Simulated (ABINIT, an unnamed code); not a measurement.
# Be3N2 (P6_3/mmc): G0W0 with ABINIT, start to end, part 2 of 3

Aim: the G0W0 gap of Be3N2 (P6_3/mmc) on PBEsol, step by step.

ABINIT 10.8.3; PBEsol and many-body steps on it, plane waves. Known limits of the many-body steps: not at the basis limit; coarse k mesh.

So far. Step 2 (Ground state): The gap is indirect, with the least direct gap 1.31 eV higher.

## (3) Bands along the symmetry lines

Level of this step: DFT, PBEsol, plane waves, norm-conserving pseudopotentials (ABINIT).

The cheap functional maps the bands first; the places of the edges decide which points the dearer methods must see.

run.abi reads:

```
acell 3*1.0 Angstrom
rprim 
  2.841679226310 0.000000000023 0.000000000000
  -1.420839613175 2.460966399380 0.000000000000
  0.000000000000 0.000000000000 9.746841010000
ntypat 2
znucl 4 7
natom 10
typat 1 1 1 1 1 1 2 2 2 2
xred 
  0.333333333333 0.666666666667 0.078485970000
  0.666666666667 0.333333333333 0.578485970000
  0.666666666667 0.333333333333 0.921514030000
  0.333333333333 0.666666666667 0.421514030000
  0.000000000000 0.000000000000 0.250000000000
  0.000000000000 0.000000000000 0.750000000000
  0.000000000000 0.000000000000 0.000000000000
  0.000000000000 0.000000000000 0.500000000000
  0.333333333333 0.666666666667 0.250000000000
  0.666666666667 0.333333333333 0.750000000000
pp_dirpath "pseudos"
pseudos "Be.upf, N.upf"
ecut 38
iscf -2
irdden 1
kptopt 0
nkpt 39
kpt 
  0.00000000 0.00000000 0.00000000
  0.12500000 0.00000000 0.00000000
  0.25000000 0.00000000 0.00000000
  0.37500000 0.00000000 0.00000000
  0.50000000 0.00000000 0.00000000
  0.45833333 0.08333333 0.00000000
  0.41666666 0.16666666 0.00000000
  0.37500000 0.25000000 0.00000000
  0.33333333 0.33333333 0.00000000
  0.25000000 0.25000000 0.00000000
  0.16666666 0.16666666 0.00000000
  0.08333333 0.08333333 0.00000000
  0.00000000 0.00000000 0.00000000
  0.00000000 0.00000000 0.12500000
  0.00000000 0.00000000 0.25000000
  0.00000000 0.00000000 0.37500000
  0.00000000 0.00000000 0.50000000
  0.12500000 0.00000000 0.50000000
  0.25000000 0.00000000 0.50000000
  0.37500000 0.00000000 0.50000000
  0.50000000 0.00000000 0.50000000
  0.45833333 0.08333333 0.50000000
  0.41666666 0.16666666 0.50000000
  0.37500000 0.25000000 0.50000000
  0.33333333 0.33333333 0.50000000
  0.25000000 0.25000000 0.50000000
  0.16666666 0.16666666 0.50000000
  0.08333333 0.08333333 0.50000000
  0.00000000 0.00000000 0.50000000
  0.50000000 0.00000000 0.50000000
  0.50000000 0.00000000 0.37500000
  0.50000000 0.00000000 0.25000000
  0.50000000 0.00000000 0.12500000
  0.50000000 -0.00000000 0.00000000
  0.33333333 0.33333333 0.50000000
  0.33333333 0.33333333 0.37500000
  0.33333333 0.33333333 0.25000000
  0.33333333 0.33333333 0.12500000
  0.33333333 0.33333333 0.00000000
istwfk *1
nband 29
nbdbuf 2
tolwfr 1e-08
nstep 40
prtwf 0
prtvol 0
indata_prefix "in"
outdata_prefix "out"
tmpdata_prefix "tmp"
```

Started as:

```console
$ OMP_NUM_THREADS=1 mpirun -n 4 abinit run.abi > log
```

Numbers of over 12 decimals in the logs are rounded to 6 here.

The program printed:

```text
.Version 10.8.3 of ABINIT. v10.8.2 released Aug 2026.

 Symmetries : space group P6_3/m m c (#194); Bravais hP (primitive hexag.)
[... echo of the input left out ...]
== DATASET  1 ==================================================================
-   mpi_nproc: 4, omp_nthreads: 1 (-1 if OMP is not activated)

--- !DatasetInfo
iteration_state: {dtset: 1, }
dimensions: {natom: 10, nkpt: 39, mband: 29, nsppol: 1, nspinor: 1, nspden: 1, mpw: 5187, }
cutoff_energies: {ecut:  38.0, pawecutdg:  -1.0, }
electrons: {nelect:   4.40000000E+01, charge:   0.00000000E+00, occopt:   1.00000000E+00, tsmear:   1.00000000E-02, }

 Real(R)+Recip(G) space primitive vectors, cartesian coordinates (Bohr,Bohr^-1):
 R(1)=  5.3699955  0.0000000  0.0000000  G(1)=  0.1862199  0.1075141  0.0000000
 R(2)= -2.6849977  4.6505525  0.0000000  G(2)=  0.0000000  0.2150282  0.0000000
 R(3)=  0.0000000  0.0000000 18.4188601  G(3)=  0.0000000  0.0000000  0.0542922
 Unit cell volume ucvol=  4.5998241E+02 bohr^3
 Angles (23,13,12)=  9.00000000E+01  9.00000000E+01  1.20000000E+02 degrees

 getcut: wavevector=  0.0000  0.0000  0.0000  ngfft=  30  30 108
         ecut(hartree)=     38.000   => boxcut(ratio)=   2.01471

--- Pseudopotential description ------------------------------------------------
- Be Generated using ONCVPSP code by D. R. Hamann
-  4.00000   4.00000  180301                  znucl, zion, pspdat
12 -116133 1 -1 1358                          pspcod,pspxc,lmax,lloc,mmax
     nproj     2     2
  pspatm : epsatm=    3.86291605
         --- l  ekb(1:nproj) -->
             0   -7.966826   -2.672546
             1   -3.431835   -0.651830
 pspatm: atomic psp has been read  and splines computed

- N Generated using ONCVPSP code by D. R. Hamann
-  7.00000   5.00000  180301                  znucl, zion, pspdat
12 -116133 1 -1 1058                          pspcod,pspxc,lmax,lloc,mmax
     nproj     2     2
  pspatm : epsatm=    5.26508482
         --- l  ekb(1:nproj) -->
             0    7.464189    0.625868
[...]
pspatm: atomic psp has been read  and splines computed

--------------------------------------------------------------------------------

================================================================================
 prteigrs : about to open file out_EIG
 Non-SCF case, kpt    1 (  0.00000  0.00000  0.00000), residuals and eigenvalues=
  7.46E-09  3.80E-09  6.12E-09  4.09E-09  8.27E-09  8.23E-09  2.92E-09  2.06E-09
  2.29E-09  1.43E-09  4.23E-09  4.91E-09  2.64E-09  2.14E-09  4.92E-09  3.88E-09
  7.78E-09  2.28E-09  3.59E-09  9.78E-09  3.25E-09  2.80E-09  4.21E-09  7.17E-09
  5.28E-09  7.73E-09  9.79E-09  4.31E-05  7.78E-09
 -3.3805E+00 -3.3805E+00 -3.3800E+00 -3.3800E+00 -3.3345E+00 -3.3345E+00
 -3.9034E-01 -3.7109E-01 -3.4531E-01 -3.1131E-01 -7.0690E-02  1.4792E-02
  8.0769E-02  1.6651E-01  1.6651E-01  1.8018E-01  1.8018E-01  1.9206E-01
[...]
--- !ResultsGS
iteration_state: {dtset: 1, }
comment   : Summary of ground state results
lattice_vectors:
- [  5.3699955,   0.0000000,   0.0000000, ]
- [ -2.6849977,   4.6505525,   0.0000000, ]
- [  0.0000000,   0.0000000,  18.4188601, ]
lattice_lengths: [   5.37000,    5.37000,   18.41886, ]
lattice_angles: [ 90.000,  90.000, 120.000, ] # degrees, (23, 13, 12)
lattice_volume:   4.5998241E+02
convergence: {deltae:  0.000E+00, res2:  0.000E+00, residm:  9.997E-09, diffor:  0.000E+00, }
etotal    :  -1.25056710E+02
entropy   :   0.00000000E+00
fermie    :   2.09964007E-01
cartesian_stress_tensor: null
pressure_GPa: null
xred      :
- [  3.3333E-01,   6.6667E-01,   7.8486E-02, Be]
- [  6.6667E-01,   3.3333E-01,   5.7849E-01, Be]
- [  6.6667E-01,   3.3333E-01,   9.2151E-01, Be]
- [  3.3333E-01,   6.6667E-01,   4.2151E-01, Be]
- [  0.0000E+00,   0.0000E+00,   2.5000E-01, Be]
- [  0.0000E+00,   0.0000E+00,   7.5000E-01, Be]
- [  0.0000E+00,   0.0000E+00,  -1.3878E-17,  N]
- [  0.0000E+00,   0.0000E+00,   5.0000E-01,  N]
- [  3.3333E-01,   6.6667E-01,   2.5000E-01,  N]
- [  6.6667E-01,   3.3333E-01,   7.5000E-01,  N]
cartesian_forces: null
force_length_stats: {min: null, max: null, mean: null, }

 Integrated electronic density in atomic spheres:
 ------------------------------------------------
 Atom  Sphere_radius  Integrated_density
[...]
================================================================================

 ----iterations are completed or convergence reached----

 Mean square residual over all n,k,spin=   47.121E-10; max=  99.973E-10
 reduced coordinates (array xred) for   10 atoms
[...]
0.333333333333      0.666666666667      0.250000000000
       0.666666666667      0.333333333333      0.750000000000

 cartesian coordinates (angstrom) at end:
    1     -1.333e-11     1.640644     0.764990
    2      1.420840     0.820322     5.638411
    3      1.420840     0.820322     8.981851
[...]
9     -1.333e-11     1.640644     2.436710
   10      1.420840     0.820322     7.310131
 length scales=  1.889726125908  1.889726125908  1.889726125908 bohr
              =  1.000000000000  1.000000000000  1.000000000000 angstroms
 prteigrs : about to open file out_EIG
 Eigenvalues (hartree) for nkpt=  39  k points:
 kpt#   1, nband= 29, wtk=  1.00000, kpt=  0.0000  0.0000  0.0000 (reduced coord)
[...]
kpt#   2, nband= 29, wtk=  1.00000, kpt=  0.1250  0.0000  0.0000 (reduced coord)
[...]
kpt#   3, nband= 29, wtk=  1.00000, kpt=  0.2500  0.0000  0.0000 (reduced coord)
[...]
kpt#  38, nband= 29, wtk=  1.00000, kpt=  0.3333  0.3333  0.1250 (reduced coord)
[...]
0.43567    0.51004    0.51004    0.51499    0.63208
 kpt#  39, nband= 29, wtk=  1.00000, kpt=  0.3333  0.3333  0.0000 (reduced coord)
[...]
-0.27908   -0.27908   -0.02982   -0.02982   -0.01033   -0.01033    0.02332    0.05313
   0.05313    0.08542    0.08595    0.09628    0.09628    0.18859    0.40281    0.43720
   0.43720    0.50739    0.50739    0.52202    0.62425

== END DATASET(S) ==============================================================
================================================================================

 -outvars: echo values of variables after computation  --------
            nband          29
             nkpt          39
          spgroup         194
 [... the other variables as echoed above ...]

 Calculation completed.
```

This step gave:

```
gap                        : 3.248 eV
k of the valence top       : 0, 0, 0
k of the conduction bottom : 0.5, 0, 0
least direct gap           : 4.645 eV
```

The gap is 3.248 eV, −0.163 eV from the run before at this level.

Electronic bands along the path, in eV, zero at the top of the highest filled band:

```csv
point,band 19,band 20,band 21,band 22,band 23,band 24,band 25,band 26
Γ,-0.49,-0.40,0.00,0.00,6.09,7.08,7.72,8.41
halfway,-1.50,-1.45,-0.88,-0.73,5.88,6.70,7.63,7.67
M,-2.23,-2.05,-1.44,-1.40,3.25,5.05,7.30,7.48
halfway,-3.41,-2.35,-2.29,-0.82,4.11,6.45,6.93,7.61
K,-3.37,-3.09,-3.09,-0.58,5.25,6.18,6.18,8.09
halfway,-1.77,-1.67,-1.08,-1.01,5.99,7.54,7.76,7.96
Γ,-0.49,-0.40,0.00,0.00,6.09,7.08,7.72,8.41
halfway,-0.37,-0.37,-0.05,-0.05,6.32,7.01,7.78,8.51
A,-0.19,-0.19,-0.19,-0.19,6.74,6.74,8.03,8.03
halfway,-1.19,-1.19,-1.02,-1.02,6.24,6.24,7.61,7.61
L,-2.06,-2.06,-1.74,-1.74,4.41,4.41,6.93,6.93
halfway,-3.04,-3.04,-1.61,-1.61,5.27,5.27,7.53,7.53
H,-3.01,-3.01,-1.66,-1.66,5.94,5.94,6.67,6.67
halfway,-2.01,-2.01,-0.93,-0.93,6.70,6.70,7.61,7.61
A,-0.19,-0.19,-0.19,-0.19,6.74,6.74,8.03,8.03
jump to L,-2.06,-2.06,-1.74,-1.74,4.41,4.41,6.93,6.93
halfway,-2.10,-2.05,-1.70,-1.49,3.63,4.95,7.12,7.15
M,-2.23,-2.05,-1.44,-1.40,3.25,5.05,7.30,7.48
jump to H,-3.01,-3.01,-1.66,-1.66,5.94,5.94,6.67,6.67
halfway,-3.05,-3.05,-2.54,-0.91,5.66,6.05,6.05,7.84
K,-3.37,-3.09,-3.09,-0.58,5.25,6.18,6.18,8.09
```

## (4) Empty states on the mesh, 3×3×1 mesh, 91 bands

The sums over transitions need many empty states on a uniform mesh; this step solves for them.

run.abi reads:

```
acell 3*1.0 Angstrom
rprim 
  2.841679226310 0.000000000023 0.000000000000
  -1.420839613175 2.460966399380 0.000000000000
  0.000000000000 0.000000000000 9.746841010000
ntypat 2
znucl 4 7
natom 10
typat 1 1 1 1 1 1 2 2 2 2
xred 
  0.333333333333 0.666666666667 0.078485970000
  0.666666666667 0.333333333333 0.578485970000
  0.666666666667 0.333333333333 0.921514030000
  0.333333333333 0.666666666667 0.421514030000
  0.000000000000 0.000000000000 0.250000000000
  0.000000000000 0.000000000000 0.750000000000
  0.000000000000 0.000000000000 0.000000000000
  0.000000000000 0.000000000000 0.500000000000
  0.333333333333 0.666666666667 0.250000000000
  0.666666666667 0.333333333333 0.750000000000
pp_dirpath "pseudos"
pseudos "Be.upf, N.upf"
ecut 38
ngkpt 3 3 1
nshiftk 1
shiftk 0 0 0
kptopt 1
chksymbreak 0
iscf -2
irdden 1
istwfk *1
nband 91
nbdbuf 8
tolwfr 1e-09
nstep 60
prtvol 0
indata_prefix "in"
outdata_prefix "out"
tmpdata_prefix "tmp"
```

The program printed:

```text
.Version 10.8.3 of ABINIT. v10.8.2 released Aug 2026.

 Symmetries : space group P6_3/m m c (#194); Bravais hP (primitive hexag.)
[... echo of the input left out ...]
== DATASET  1 ==================================================================
-   mpi_nproc: 4, omp_nthreads: 1 (-1 if OMP is not activated)
-    --> not optimal distribution: autoparal keyword recommended in input file <--

--- !DatasetInfo
iteration_state: {dtset: 1, }
dimensions: {natom: 10, nkpt: 3, mband: 91, nsppol: 1, nspinor: 1, nspden: 1, mpw: 5169, }
cutoff_energies: {ecut:  38.0, pawecutdg:  -1.0, }
electrons: {nelect:   4.40000000E+01, charge:   0.00000000E+00, occopt:   1.00000000E+00, tsmear:   1.00000000E-02, }

 Real(R)+Recip(G) space primitive vectors, cartesian coordinates (Bohr,Bohr^-1):
 R(1)=  5.3699955  0.0000000  0.0000000  G(1)=  0.1862199  0.1075141  0.0000000
 R(2)= -2.6849977  4.6505525  0.0000000  G(2)=  0.0000000  0.2150282  0.0000000
 R(3)=  0.0000000  0.0000000 18.4188601  G(3)=  0.0000000  0.0000000  0.0542922
 Unit cell volume ucvol=  4.5998241E+02 bohr^3
 Angles (23,13,12)=  9.00000000E+01  9.00000000E+01  1.20000000E+02 degrees

 getcut: wavevector=  0.0000  0.0000  0.0000  ngfft=  30  30 108
         ecut(hartree)=     38.000   => boxcut(ratio)=   2.01471

--- Pseudopotential description ------------------------------------------------
- Be Generated using ONCVPSP code by D. R. Hamann
-  4.00000   4.00000  180301                  znucl, zion, pspdat
12 -116133 1 -1 1358                          pspcod,pspxc,lmax,lloc,mmax
     nproj     2     2
  pspatm : epsatm=    3.86291605
         --- l  ekb(1:nproj) -->
             0   -7.966826   -2.672546
             1   -3.431835   -0.651830
 pspatm: atomic psp has been read  and splines computed

- N Generated using ONCVPSP code by D. R. Hamann
-  7.00000   5.00000  180301                  znucl, zion, pspdat
12 -116133 1 -1 1058                          pspcod,pspxc,lmax,lloc,mmax
     nproj     2     2
  pspatm : epsatm=    5.26508482
         --- l  ekb(1:nproj) -->
             0    7.464189    0.625868
[...]
pspatm: atomic psp has been read  and splines computed

--------------------------------------------------------------------------------

================================================================================
 prteigrs : about to open file out_EIG
 Non-SCF case, kpt    1 (  0.00000  0.00000  0.00000), residuals and eigenvalues=
  1.71E-10  2.51E-10  1.92E-10  2.10E-10  1.67E-10  2.22E-10  1.72E-10  1.49E-10
  4.49E-10  3.54E-10  4.91E-10  4.57E-10  9.69E-10  2.13E-10  6.01E-10  1.45E-10
  6.79E-10  1.68E-10  6.08E-10  1.72E-10  6.04E-11  2.54E-10  5.00E-10  5.81E-10
[...]
-3.3805E+00 -3.3805E+00 -3.3800E+00 -3.3800E+00 -3.3345E+00 -3.3345E+00
 -3.9034E-01 -3.7109E-01 -3.4531E-01 -3.1131E-01 -7.0690E-02  1.4792E-02
  8.0769E-02  1.6651E-01  1.6651E-01  1.8018E-01  1.8018E-01  1.9206E-01
[...]
1.7717E+00  1.7717E+00  1.8117E+00  1.8268E+00  1.8308E+00  1.8308E+00
  1.9382E+00  1.9382E+00  1.9407E+00  1.9407E+00  2.0683E+00  2.1269E+00
  2.1325E+00
 prteigrs : prtvol=0 or 1, do not print more k-points.

--- !ResultsGS
iteration_state: {dtset: 1, }
comment   : Summary of ground state results
lattice_vectors:
- [  5.3699955,   0.0000000,   0.0000000, ]
- [ -2.6849977,   4.6505525,   0.0000000, ]
- [  0.0000000,   0.0000000,  18.4188601, ]
lattice_lengths: [   5.37000,    5.37000,   18.41886, ]
lattice_angles: [ 90.000,  90.000, 120.000, ] # degrees, (23, 13, 12)
lattice_volume:   4.5998241E+02
convergence: {deltae:  0.000E+00, res2:  0.000E+00, residm:  9.974E-10, diffor:  0.000E+00, }
etotal    :  -1.25056710E+02
entropy   :   0.00000000E+00
fermie    :   2.09964007E-01
cartesian_stress_tensor: null
pressure_GPa: null
xred      :
- [  3.3333E-01,   6.6667E-01,   7.8486E-02, Be]
- [  6.6667E-01,   3.3333E-01,   5.7849E-01, Be]
- [  6.6667E-01,   3.3333E-01,   9.2151E-01, Be]
- [  3.3333E-01,   6.6667E-01,   4.2151E-01, Be]
- [  0.0000E+00,   0.0000E+00,   2.5000E-01, Be]
- [  0.0000E+00,   0.0000E+00,   7.5000E-01, Be]
- [  0.0000E+00,   0.0000E+00,  -1.3878E-17,  N]
- [  0.0000E+00,   0.0000E+00,   5.0000E-01,  N]
- [  3.3333E-01,   6.6667E-01,   2.5000E-01,  N]
- [  6.6667E-01,   3.3333E-01,   7.5000E-01,  N]
cartesian_forces: null
force_length_stats: {min: null, max: null, mean: null, }

 Integrated electronic density in atomic spheres:
 ------------------------------------------------
 Atom  Sphere_radius  Integrated_density
[...]
================================================================================

 ----iterations are completed or convergence reached----

 Mean square residual over all n,k,spin=   38.842E-11; max=  99.736E-11
 reduced coordinates (array xred) for   10 atoms
[...]
0.666666666667      0.333333333333      0.750000000000

 cartesian coordinates (angstrom) at end:
    1     -1.333e-11     1.640644     0.764990
    2      1.420840     0.820322     5.638411
    3      1.420840     0.820322     8.981851
[...]
9     -1.333e-11     1.640644     2.436710
   10      1.420840     0.820322     7.310131
 length scales=  1.889726125908  1.889726125908  1.889726125908 bohr
              =  1.000000000000  1.000000000000  1.000000000000 angstroms
 prteigrs : about to open file out_EIG
 Eigenvalues (hartree) for nkpt=   3  k points:
 kpt#   1, nband= 91, wtk=  0.11111, kpt=  0.0000  0.0000  0.0000 (reduced coord)
[...]
1.57811    1.60540    1.68214    1.68214    1.72618    1.73642    1.77172    1.77172
   1.81168    1.82677    1.83081    1.83081    1.93825    1.93825    1.94071    1.94071
   2.06827    2.12691    2.13248
 prteigrs : prtvol=0 or 1, do not print more k-points.

== END DATASET(S) ==============================================================
================================================================================

 -outvars: echo values of variables after computation  --------
            nband          91
             nkpt           3
          spgroup         194
 [... the other variables as echoed above ...]

 Calculation completed.
```

This step gave:

```yaml
gap: 4.575 eV
k_of_the_valence_top: 0, 0, 0
k_of_the_conduction_bottom: 0.3333, 0, 0
least_direct_gap: 5.649 eV
k_points_computed: 3
lowest_point_of_the_top_converged_band_above_the_valence_top: 43.72 eV
```

On this mesh the gap is 4.575 eV. The earlier step found 3.410 eV, so this mesh misses an edge.

(Part 2 of 3 ends here.)

[Paths, hosts, dates, memory and timing lines, banners, echoed tables and standing remarks are left out of the program output.]

[Logs are printed without paths, hosts, clocks, repeated set-up lines and the standing remarks that a program may print on its own settings, such as how far it seeks lower states.]

[Runs of the session that timed out or met a known fault of the program may be left out.]

[Hosts, paths, dates, database ids (printed as entryN), source tags and the programs' standing remarks are cut or masked in the printed files.]

[G0W0 gaps are taken among the corrected bands and points alone; a level outside them can change the order at an edge.]

[Where the unnamed code stands beside ABINIT at settings called matched, ABINIT's density can come from a denser mesh and the files from another edition; pairs whose starting gaps differed by over 0.03 eV were left out, so agreement reads better than it is.]
